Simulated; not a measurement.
# In_i (6-fold void) in In2O3 (R-3c), charge +1

Wanted: the geometry of In_i (6-fold void) at charge +1 in In2O3 (R-3c), and the states that it brings. We take a cell of 80 host atoms with 1 In put in.

Calculated with an electronic-structure code; plane-wave PAW DFT, r2SCAN; relaxation and single points of a defect supercell at fixed charge in a uniform background.

### Step 1. Starting point

The cell holds 81 atoms: 33 In and 48 O. Cell: a = 11.607 Å, b = 11.607 Å, c = 11.607 Å, α = 56.7°, β = 56.7°, γ = 56.7°. It derives from In2O3 (space group R-3c). Nearest the centre at fractional (0.267, 0.221, 0.262): In81 at 0.00 Å, O8 at 2.10 Å, O7 at 2.10 Å, In1 at 2.10 Å, In3 at 2.10 Å, O6 at 2.31 Å, O10 at 2.31 Å, O9 at 2.50 Å. The cell carries charge +1.

Known beforehand: the electronic dielectric constant, (5.22, 5.22, 4.98), and the static one, (12.14, 12.14, 15.15), computed on the host (DFPT, PBEsol, on the r2SCAN cell), and a cell off the functional's own equilibrium shifts the ionic part.

The cell's shortest repeat is 11.0 Å.

### Step 2. Geometry, r2SCAN

Each atom starts 0.05 Å or so off its site in a random direction. Forces are taken at one point at (¼, ¼, ¼). The cell holds 1 electron fewer than the neutral one, with a uniform background that keeps it neutral on the whole.

qp1.relax/input.yaml

```yaml
crystal:
  lattice:
    - [5.50869548, 3.18044685, 9.70899349]
    - [-5.50869548, 3.18044685, 9.70899349]
    - [0.0, -6.36089361, 9.70899352]
  atoms:
    - { symbol: In, position: [0.32146711, 0.32146711, 0.32146711] }
    - { symbol: In, position: [0.42853289, 0.42853289, 0.42853289] }
    - { symbol: In, position: [0.17853289, 0.17853289, 0.17853289] }
    - { symbol: In, position: [0.07146711, 0.07146711, 0.07146711] }
    - { symbol: O, position: [0.02329444, 0.375, 0.22670556] }
    - { symbol: O, position: [0.375, 0.22670556, 0.02329444] }
    - { symbol: O, position: [0.22670556, 0.02329444, 0.375] }
    - { symbol: O, position: [0.47670556, 0.125, 0.27329444] }
    - { symbol: O, position: [0.27329444, 0.47670556, 0.125] }
    - { symbol: O, position: [0.125, 0.27329444, 0.47670556] }
    - { symbol: In, position: [0.32146711, 0.32146711, 0.82146711] }
    - { symbol: In, position: [0.42853289, 0.42853289, 0.92853289] }
    - { symbol: In, position: [0.17853289, 0.17853289, 0.67853289] }
    - { symbol: In, position: [0.07146711, 0.07146711, 0.57146711] }
    - { symbol: O, position: [0.02329444, 0.375, 0.72670556] }
    - { symbol: O, position: [0.375, 0.22670556, 0.52329444] }
    - { symbol: O, position: [0.22670556, 0.02329444, 0.875] }
    - { symbol: O, position: [0.47670556, 0.125, 0.77329444] }
    - { symbol: O, position: [0.27329444, 0.47670556, 0.625] }
    - { symbol: O, position: [0.125, 0.27329444, 0.97670556] }
    - { symbol: In, position: [0.32146711, 0.82146711, 0.32146711] }
    - { symbol: In, position: [0.42853289, 0.92853289, 0.42853289] }
    - { symbol: In, position: [0.17853289, 0.67853289, 0.17853289] }
    - { symbol: In, position: [0.07146711, 0.57146711, 0.07146711] }
    - { symbol: O, position: [0.02329444, 0.875, 0.22670556] }
    - { symbol: O, position: [0.375, 0.72670556, 0.02329444] }
    - { symbol: O, position: [0.22670556, 0.52329444, 0.375] }
    - { symbol: O, position: [0.47670556, 0.625, 0.27329444] }
    - { symbol: O, position: [0.27329444, 0.97670556, 0.125] }
    - { symbol: O, position: [0.125, 0.77329444, 0.47670556] }
    - { symbol: In, position: [0.32146711, 0.82146711, 0.82146711] }
    - { symbol: In, position: [0.42853289, 0.92853289, 0.92853289] }
    - { symbol: In, position: [0.17853289, 0.67853289, 0.67853289] }
    - { symbol: In, position: [0.07146711, 0.57146711, 0.57146711] }
    - { symbol: O, position: [0.02329444, 0.875, 0.72670556] }
    - { symbol: O, position: [0.375, 0.72670556, 0.52329444] }
    - { symbol: O, position: [0.22670556, 0.52329444, 0.875] }
    - { symbol: O, position: [0.47670556, 0.625, 0.77329444] }
    - { symbol: O, position: [0.27329444, 0.97670556, 0.625] }
    - { symbol: O, position: [0.125, 0.77329444, 0.97670556] }
    - { symbol: In, position: [0.82146711, 0.32146711, 0.32146711] }
    - { symbol: In, position: [0.92853289, 0.42853289, 0.42853289] }
    - { symbol: In, position: [0.67853289, 0.17853289, 0.17853289] }
    - { symbol: In, position: [0.57146711, 0.07146711, 0.07146711] }
    - { symbol: O, position: [0.52329444, 0.375, 0.22670556] }
    - { symbol: O, position: [0.875, 0.22670556, 0.02329444] }
    - { symbol: O, position: [0.72670556, 0.02329444, 0.375] }
    - { symbol: O, position: [0.97670556, 0.125, 0.27329444] }
    - { symbol: O, position: [0.77329444, 0.47670556, 0.125] }
    - { symbol: O, position: [0.625, 0.27329444, 0.47670556] }
    - { symbol: In, position: [0.82146711, 0.32146711, 0.82146711] }
    - { symbol: In, position: [0.92853289, 0.42853289, 0.92853289] }
    - { symbol: In, position: [0.67853289, 0.17853289, 0.67853289] }
    - { symbol: In, position: [0.57146711, 0.07146711, 0.57146711] }
    - { symbol: O, position: [0.52329444, 0.375, 0.72670556] }
    - { symbol: O, position: [0.875, 0.22670556, 0.52329444] }
    - { symbol: O, position: [0.72670556, 0.02329444, 0.875] }
    - { symbol: O, position: [0.97670556, 0.125, 0.77329444] }
    - { symbol: O, position: [0.77329444, 0.47670556, 0.625] }
    - { symbol: O, position: [0.625, 0.27329444, 0.97670556] }
    - { symbol: In, position: [0.82146711, 0.82146711, 0.32146711] }
    - { symbol: In, position: [0.92853289, 0.92853289, 0.42853289] }
    - { symbol: In, position: [0.67853289, 0.67853289, 0.17853289] }
    - { symbol: In, position: [0.57146711, 0.57146711, 0.07146711] }
    - { symbol: O, position: [0.52329444, 0.875, 0.22670556] }
    - { symbol: O, position: [0.875, 0.72670556, 0.02329444] }
    - { symbol: O, position: [0.72670556, 0.52329444, 0.375] }
    - { symbol: O, position: [0.97670556, 0.625, 0.27329444] }
    - { symbol: O, position: [0.77329444, 0.97670556, 0.125] }
    - { symbol: O, position: [0.625, 0.77329444, 0.47670556] }
    - { symbol: In, position: [0.82146711, 0.82146711, 0.82146711] }
    - { symbol: In, position: [0.92853289, 0.92853289, 0.92853289] }
    - { symbol: In, position: [0.67853289, 0.67853289, 0.67853289] }
    - { symbol: In, position: [0.57146711, 0.57146711, 0.57146711] }
    - { symbol: O, position: [0.52329444, 0.875, 0.72670556] }
    - { symbol: O, position: [0.875, 0.72670556, 0.52329444] }
    - { symbol: O, position: [0.72670556, 0.52329444, 0.875] }
    - { symbol: O, position: [0.97670556, 0.625, 0.77329444] }
    - { symbol: O, position: [0.77329444, 0.97670556, 0.625] }
    - { symbol: O, position: [0.625, 0.77329444, 0.97670556] }
    - { symbol: In, position: [0.266581, 0.22134, 0.262079] }
  host:
    repeats: [2, 2, 2]
    atoms:
      - { symbol: In, position: [0.64293421, 0.64293421, 0.64293421] }
      - { symbol: In, position: [0.85706579, 0.85706579, 0.85706579] }
      # ... 8 more atoms of the perfect host
total_charge: 1
basis:
  ecutwfc: 500
  xc_grid: 2
hamiltonian:
  xc: r2scan
  pseudopotentials: { kind: paw, paw: { folder: soft_1 } }
kpoints:
  mp_grid: { grid: [1, 1, 1], shift: [0.25, 0.25, 0.25] }
scf:
  occupations: { method: fixed }
  max_iter: 80
output:
  forces: true
  charged_corrections:
    epsilon: [5.22, 5.22, 4.98]
    static_epsilon: [12.14, 12.14, 15.15]
    defect_position: [0.266581, 0.22134, 0.262079]
relax:
  f_tol: 0.02
  max_steps: 80
  random_displacement: { amplitude: 0.05, seed: 6783 }
checkpoint:
  write: "../qp1.relax.run"
  compress: false
  write_wavefunctions: true
  write_every: 100000
```

On the command line:

```
$ dft run input.yaml --threads 8 --pin off --max-ram 15073MiB --backend cpu --events-out ev --progress --plain --runs-dir out
```

Numbers of over 12 decimals in the logs are rounded to 6 here.

Output:

```text
[... repeated set-up lines and file paths are left out, and long positions are rounded to six places ...]
Engine: dft, aarch64-unknown-linux-gnu
Pseudopotentials: kind: paw
Pseudopotential: In, paw, valence charge 13, recommended cutoff 500 eV (meta_gga), soft_1/In.paw
Pseudopotential: O, paw, valence charge 6, recommended cutoff 500 eV (meta_gga), soft_1/O.paw
Functional definition: r2SCAN
  parameter k0 = 0.174
  parameter k1 = 0.065
  parameter a1 = 4.9479
  exchange = r2scan_x(k0 = k0, k1 = k1, a1 = a1)
  correlation = r2scan_c
Crystal: 81 atoms, lattice volume = 1020.616 Å³
Basis set: ecut = 500 eV, 25859 PW (Γ), exchange–correlation on 180×180×180 points (8 copies of the dense FFT grid, shifted against one another)
Bands: 439, of which v1, the nominal top of the filled ones, is band 358 counted from 1 (357 counted from 0)
Symmetry: 1 space group operations
k-points: 1
Non-local potential: In, projectors of the file, l = 0: 2, l = 1: 2, l = 2: 2, l = 3: 1
Non-local potential: O, projectors of the file, l = 0: 2, l = 1: 2, l = 2: 1
PAW form: soft (Blöchl's): semilocal exchange-correlation on the pseudo side does not see the compensation charge
PAW frozen core: In, regenerated for the run's functional (the file was generated under x = pbe(κ = 0.804, μ = 0.219515), c = pbe(β = 0.066725))
PAW frozen core: O, regenerated for the run's functional (the file was generated under x = pbe(κ = 0.804, μ = 0.219515), c = pbe(β = 0.066725))
PAW one-centre angular grid: In, 590 points (default); XC on 160 Gauss nodes
PAW one-centre angular grid: O, 302 points (default); XC on 160 Gauss nodes
Initial density: superposition of atomic densities (chi_scale 0.1, normalization cell, long waves kept (reshape's long-wave potential 0.37 eV rms))
Initial wavefunctions: pseudopotential atomic-orbital guess
Functional: x = r2scan, c = r2scan; τ floored in thin density (d = 2e-4 eV/Å³)
SCF iter   1: F=—  HF=-212512.178251 eV  |F-HF|=—  |Δ(HF+E_count)|=         —  Δρ=7.54e-2  dr2=4.57e1  dr2_τ=3.84e0  ethr=3.10e-3  ⟨swp⟩=5.0  Hψ=1652  notcnv=0  defer=79
preconditioner: auto → Resta (q_TF=auto, 2.572 Å⁻¹)  ε∞=4.0  [insulator: Δε(μ)=1.567 eV  Ē_g=17.913 eV  n_scr=294 (ndim 8)  ℏωp=31.1 eV  f_vac=0.000  ε∞_Penn≈4.0]
SCF iter   2: F=—  HF=-212505.742982 eV  |F-HF|=—  |Δ(HF+E_count)|=    6.44e0  Δρ=3.84e-2  dr2=1.05e1  dr2_τ=4.77e-1  ethr=3.10e-3  ⟨swp⟩=3.0  Hψ=793  notcnv=0  defer=77
SCF iter   3: F=—  HF=-212505.026771 eV  |F-HF|=—  |Δ(HF+E_count)|=   7.16e-1  Δρ=7.46e-3  dr2=7.07e-1  dr2_τ=5.57e-2  ethr=1.47e-3  ⟨swp⟩=3.0  Hψ=724  notcnv=0  defer=78
SCF iter   4: F=—  HF=-212505.008023 eV  |F-HF|=—  |Δ(HF+E_count)|=   1.87e-2  Δρ=3.79e-3  dr2=1.02e-1  dr2_τ=1.44e-2  ethr=9.87e-5  ⟨swp⟩=3.0  Hψ=838  notcnv=0  defer=79
SCF iter   5: F=—  HF=-212505.006942 eV  |F-HF|=—  |Δ(HF+E_count)|=   1.08e-3  Δρ=1.08e-3  dr2=1.09e-2  dr2_τ=7.35e-4  ethr=1.42e-5  ⟨swp⟩=3.0  Hψ=724  notcnv=0  defer=79
SCF iter   6: F=—  HF=-212505.009368 eV  |F-HF|=—  |Δ(HF+E_count)|=   2.43e-3  Δρ=8.31e-4  dr2=6.07e-3  dr2_τ=6.45e-4  ethr=1.52e-6  ⟨swp⟩=2.0  Hψ=723  notcnv=0  defer=79
SCF iter   7: F=—  HF=-212505.009759 eV  |F-HF|=—  |Δ(HF+E_count)|=   3.91e-4  Δρ=1.16e-4  dr2=1.59e-4  dr2_τ=9.53e-6  ethr=8.47e-7  ⟨swp⟩=2.0  Hψ=723  notcnv=0  defer=79
SCF iter   8: F=—  HF=-212505.009816 eV  |F-HF|=—  |Δ(HF+E_count)|=   5.64e-5  Δρ=5.07e-5  dr2=2.91e-5  dr2_τ=2.00e-6  ethr=2.22e-8  ⟨swp⟩=2.0  Hψ=717  notcnv=0  defer=79
SCF iter   9: F=-212505.009814 eV  HF=-212505.009817 eV  |F-HF|=2.83e-6  |Δ(HF+E_count)|=   1.29e-6  Δρ=2.45e-5  dr2=5.43e-6  dr2_τ=5.66e-7  ethr=1.40e-9  ⟨swp⟩=4.0  Hψ=1304  notcnv=0
SCF 1 converged in 9 iterations: F = -212505.009814 eV  dr2 = 5.43e-6
  greatest PAW one-centre occupation: 0.990 electrons in one spin orbital (limit 2), on the In atom at site 0 (counted from 0), in its partial waves of l = 2
relax step   1: F+E_penalty+E_count = -212505.00981398 eV  Δ(F+E_penalty+E_count) = +0.000e0 eV  max|allowed force component| = 1.658e1 eV/Å  Δτ_max = 0.0000 Å  (9 SCF iters, dr2 threshold 1.00e-5 eV, accepted)
[... the SCF cycles and remarks between the steps are left out from here to the last step ...]
relax step   2: F+E_penalty+E_count = -212509.95786254 eV  Δ(F+E_penalty+E_count) = -4.948e0 eV  max|allowed force component| = 6.771e0 eV/Å  Δτ_max = 0.1923 Å  (6 SCF iters, dr2 threshold 1.00e-4 eV, accepted)
relax step   3: F+E_penalty+E_count = -212513.03784277 eV  Δ(F+E_penalty+E_count) = -3.080e0 eV  max|allowed force component| = 1.959e0 eV/Å  Δτ_max = 0.1948 Å  (7 SCF iters, dr2 threshold 1.00e-4 eV, accepted)
relax step   4: F+E_penalty+E_count = -212514.20827835 eV  Δ(F+E_penalty+E_count) = -1.170e0 eV  max|allowed force component| = 2.894e-1 eV/Å  Δτ_max = 0.2000 Å  (7 SCF iters, dr2 threshold 1.00e-4 eV, accepted)
relax step   5: F+E_penalty+E_count = -212514.24340244 eV  Δ(F+E_penalty+E_count) = -3.512e-2 eV  max|allowed force component| = 1.059e-2 eV/Å  Δτ_max = 0.0469 Å  (6 SCF iters, dr2 threshold 5.23e-6 eV, accepted)
iter 1 solved again at ethr=4.11e-10 eV; its pass at ethr=3.10e-3 eV (dr2=2.94e-6 eV) is discarded
SCF iter   1: F=—  HF=-212514.243401 eV  |F-HF|=—  |Δ(HF+E_count)|=         —  Δρ=2.03e-5  dr2=2.95e-6  dr2_τ=3.23e-7  ethr=4.11e-10  ⟨swp⟩=1.0  Hψ=1106  notcnv=0  defer=72
SCF iter   2: F=—  HF=-212514.243403 eV  |F-HF|=—  |Δ(HF+E_count)|=   1.45e-6  Δρ=1.03e-5  dr2=8.16e-7  dr2_τ=6.26e-8  ethr=4.11e-10  ⟨swp⟩=2.0  Hψ=722  notcnv=0  defer=72
SCF iter   3: F=—  HF=-212514.243403 eV  |F-HF|=—  |Δ(HF+E_count)|=   6.91e-7  Δρ=5.83e-6  dr2=2.98e-7  dr2_τ=2.96e-8  ethr=1.14e-10  ⟨swp⟩=2.0  Hψ=709  notcnv=0  defer=72
SCF iter   4: F=-212514.243403 eV  HF=-212514.243403 eV  |F-HF|=4.60e-9  |Δ(HF+E_count)|=   8.54e-8  Δρ=1.23e-6  dr2=1.74e-8  dr2_τ=1.04e-9  ethr=1.40e-11  ⟨swp⟩=2.0  Hψ=1512  notcnv=0
SCF 6 converged in 4 iterations: F = -212514.243403 eV  dr2 = 1.74e-8
relax step   6: F+E_penalty+E_count = -212514.24340344 eV  Δ(F+E_penalty+E_count) = -1.000e-6 eV  max|allowed force component| = 1.034e-2 eV/Å  Δτ_max = 0.0000 Å  (4 SCF iters, accepted)
NSCF: frozen V_eff on 1 k-points
the band table was solved once a step of the walk had ended and its energy, with any forces and stress, was formed, with the checks that follow a solve (1707 applications of the Hamiltonian). They found nothing against the state; [...]
iter 1 solved again at ethr=2.44e-12 eV; its pass at ethr=3.10e-3 eV (dr2=1.75e-8 eV) is discarded
SCF iter   1: F=—  HF=-212514.243403 eV  |F-HF|=—  |Δ(HF+E_count)|=         —  Δρ=1.23e-6  dr2=1.74e-8  dr2_τ=1.04e-9  ethr=2.44e-12  ⟨swp⟩=2.0  Hψ=1549  notcnv=0
SCF iter   2: F=-212514.243403 eV  HF=-212514.243403 eV  |F-HF|=2.65e-9  |Δ(HF+E_count)|=   5.27e-9  Δρ=7.01e-7  dr2=6.82e-9  dr2_τ=2.64e-10  ethr=2.44e-12  ⟨swp⟩=3.0  Hψ=896  notcnv=0
SCF 7 converged in 2 iterations: F = -212514.243403 eV  dr2 = 6.82e-9
NSCF: frozen V_eff on 1 k-points
the band table was solved once a step of the walk had ended and its energy, with any forces and stress, was formed, with the checks that follow a solve (1208 applications of the Hamiltonian). They found nothing against the state; [...]
SCF converged after 2 iterations
Free energy (F): -212514.243403 eV
Harris-Foulkes:  -212514.243403 eV  (|F-HF|=2.65e-9)
Internal energy: -212514.243403 eV  (E = F + TS)
E sigma→0 (E₀):  -212514.243403 eV
Fermi energy:    10.908049 eV
--- Per-component energies (eV) ---
  E_band       = -13.546492
  E_kinetic    = 15437.105629
  E_local      = -45483.512775  (includes V_loc(G=0)·N_el)
  E_nonlocal   = 13384.986904
  E_hartree    = 17969.106647
  E_xc         = -7700.987377
  E_vxc        = -7950.144597  (∫ρ·V_xc dr)
  E_paw        = -147843.941698  (= ΣΔE_a)
  E_vpaw       = -11852.245622  (= ΣTr[D̂ρ^β])
  E_aug_tail   = 0.009144  (compensation charges beyond the density's cutoff)
  E_vtau       = 512.041377  (kinetic-family band-sum trace: ∫τ·v_τ [+ j·A + Jᵃ·Aᵃ] dr)
  E_ewald      = -58307.339840
  E_core_change = 30.329962  (= ΣΔE_core)
  E_smearing   = -0.000000  (= −TS)
  E_closure    = -0.000000  (closes the sum)
  E_deformation_potential = 18.089401  (in the stress; not in F)
  Σ components = -212514.243403   (vs F -212514.243403, Δ=0.00e0)
--- Forces (eV/Å), atoms counted from 1 ---
  atom   1  In    -0.00207710     0.00238182     0.01033049
  atom   2  In    -0.00097560     0.00022604    -0.00092632
  atom   3  In    -0.00342422     0.00174255    -0.00965175
  [... 1 atom left out ...]
  atom   5  O      0.00474758    -0.00031523     0.00535885
  atom   6  O     -0.00090648    -0.00112245     0.00477671
  atom   7  O      0.00217992     0.00368366     0.00443085
  atom   8  O     -0.00102459     0.00234690    -0.00364736
  atom   9  O      0.00346042    -0.00749400    -0.00517955
  atom  10  O     -0.00056587     0.00213406    -0.00568598
  [... 11 atoms left out ...]
  atom  22  In     0.00436018    -0.00113883    -0.00039474
  [... 58 atoms left out ...]
  atom  81  In    -0.00088384    -0.00113304     0.00088737
  max |Σ_I F_I| component: 2.75e-4 eV/Å
--- Charged-cell corrections in eV (Makov–Payne, q = +1.000 e, ε = [12.140, 12.140, 15.150]) ---
  F (periodic)     = -212514.243403  (uncorrected; the corrections below are reported, never added to it)
  E_corr1          = +0.158000  (monopole, q²α_M/2ε̄L, of the cell on which ε is isotropic)
  F Makov-Payne    = -212514.085404  (F + E_corr1; no measured alignment; for a localised charge, not one spread in a band: unchecked)
  no potential alignment in this run, which stands beside a crystal: run the host's input off dft write-host-input, and read the two finished runs by dft place-levels (neither reads a slab, a wire or a sheet, whose cell leaves a vacuum)
--- Band table (eV) ---
  k-point 0: bands = ["-9.8129", "-9.5165", "-9.4037", "-9.3455", [... 431 left out ...] "20.0705", "20.1684", "20.1687", "20.2982"]
--- Relaxed structure (6 steps of the walk, 6 accepted, 0 SCFs on fresh bases) ---
  F+E_penalty+E_count = -212514.24340344 eV   max|allowed force component| = 1.034e-2 eV/Å
  atoms:
    - { symbol: In, position: [0.341437, 0.340813, 0.341018] }
    - { symbol: In, position: [0.440220, 0.439556, 0.439683] }
    - { symbol: In, position: [0.159182, 0.158405, 0.158641] }
    [... 1 atom left out ...]
    - { symbol: O, position: [0.041626, 0.362798, 0.216667] }
    - { symbol: O, position: [0.363381, 0.216582, 0.041120] }
    - { symbol: O, position: [0.217198, 0.041078, 0.362872] }
    - { symbol: O, position: [0.458892, 0.136609, 0.282872] }
    - { symbol: O, position: [0.283397, 0.458402, 0.136600] }
    - { symbol: O, position: [0.137225, 0.282756, 0.458414] }
    [... 11 atoms left out ...]
    - { symbol: In, position: [0.435399, 0.922549, 0.431518] }
    [... 58 atoms left out ...]
    - { symbol: In, position: [0.250290, 0.249764, 0.249694] }
```

It took 2.2 min on 8 threads of Arm Neoverse V2, shared host; peak memory 3.8 GiB; 16 min of CPU time.

Step by step:

| step | energy less that of the first step (eV) | largest force component (eV/Å) |
| --- | --- | --- |
| 1 | 0.0000 | 16.5827 |
| 2 | -4.9480 | 6.7708 |
| 3 | -8.0280 | 1.9589 |
| 4 | -9.1985 | 0.2894 |
| 5 | -9.2336 | 0.0106 |
| 6 | -9.2336 | 0.0103 |

The atoms that moved most (Å, from the sites as typed, ahead of the random displacement, the mean shift of all atoms taken out):

| atom | dx | dy | dz | length |
| --- | --- | --- | --- | --- |
| In3 | 0.004 | -0.002 | -0.574 | 0.574 |
| In1 | 0.003 | -0.002 | 0.574 | 0.574 |
| In4 | 0.003 | -0.002 | -0.331 | 0.331 |
| In2 | 0.003 | -0.002 | 0.331 | 0.331 |
| In81 | -0.247 | 0.115 | 0.000 | 0.272 |
| O29 | 0.066 | -0.110 | -0.236 | 0.269 |
| O45 | 0.128 | -0.002 | 0.236 | 0.269 |
| O16 | -0.060 | -0.110 | 0.237 | 0.268 |

The largest force component ends at 0.0103 eV/Å, within the tolerance of 0.02 eV/Å. The energy fell by 9.23 eV, counted from the randomly displaced start.

Neighbours of In81 at the end:

| atom | distance (Å) |
| --- | --- |
| O6 | 2.170 |
| O5 | 2.170 |
| O8 | 2.170 |
| O9 | 2.170 |
| O10 | 2.171 |
| O7 | 2.171 |
| In1 | 2.656 |
| In3 | 2.656 |

(Continued in part 2 of 2.)

[Logs are printed without paths, hosts, clocks, repeated set-up lines and the standing remarks that a program may print on its own settings, such as how far it seeks lower states.]

[Hosts, paths, dates, database ids (printed as entryN), source tags and the programs' standing remarks are cut or masked in the printed files.]

[A defect's name tells the site on which it was built; relaxed atoms can leave that site.]

[For some hosts the program warned that the k-mesh of the response run may be too coarse for force constants and the static dielectric constant; such warnings are not shown here.]
